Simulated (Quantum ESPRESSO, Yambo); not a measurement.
An input for Yambo 5.3.0 (MoS2 (P6_3/mmc)):

```
HF_and_locXC
gw0
dyson
ppa
em1d
rim_cut
RandQpts= 1000000
RandGvec= 1 RL
EXXRLvcs= 72 Ry
VXCRLvcs= 288 Ry
Chimod= "HARTREE"
% BndsRnXp
 1 | 184 |
%
NGsBlkXp= 353 RL
% LongDrXp
 1 | 1 | 1 |
%
% GbndRnge
 1 | 184 |
%
DysSolver= "n"
ExtendOut
PPAPntXp= 27.21138 eV
% QPkrange
 1 | 1 | 25 | 28 |
 9 | 9 | 25 | 28 |
 13 | 13 | 25 | 28 |
%
```

The database entry behind the starting cell differs from later determinations by our own check (about 0.3 % long), so it need not match the best structure at ambient conditions.

```sh
OMP_NUM_THREADS=2 mpirun -n 4 yambo -F gw4.in -J gw4 -C gw4 > gw4.log
```

The stored states that it reads are on a 6×6×2 mesh. The structure is hexagonal, space group P6_3/mmc (No. 194). Conventional cell: a = 3.106 Å, b = 3.106 Å, c = 12.078 Å, α = 90.00°, β = 90.00°, γ = 120.00°. Nearest to Mo lie 6 S at 2.36 Å. S has 3 Mo at 2.36 Å nearest. Farther neighbours and most contacts between anions are not listed.

How long will it take on 4 MPI ranks of Arm Neoverse V2, shared host, and how much memory?

It took 7.4 min; on shared hardware allow 3.7 min to 15 min. Peak host memory was 3.2 GiB.

The screening grows as filled bands × empty bands × pairs of k points, times the square of the screening basis for the matrix.

[Paths, hosts, dates, memory and timing lines, banners, echoed tables and standing remarks are left out of the program output.]

[Logs are printed without paths, hosts, clocks, repeated set-up lines and the standing remarks that a program may print on its own settings, such as how far it seeks lower states.]

[Runs of the session that timed out or met a known fault of the program may be left out.]

[Hosts, paths, dates, database ids (printed as entryN), source tags and the programs' standing remarks are cut or masked in the printed files.]

[This study's Quantum ESPRESSO runs used version 7.5.]
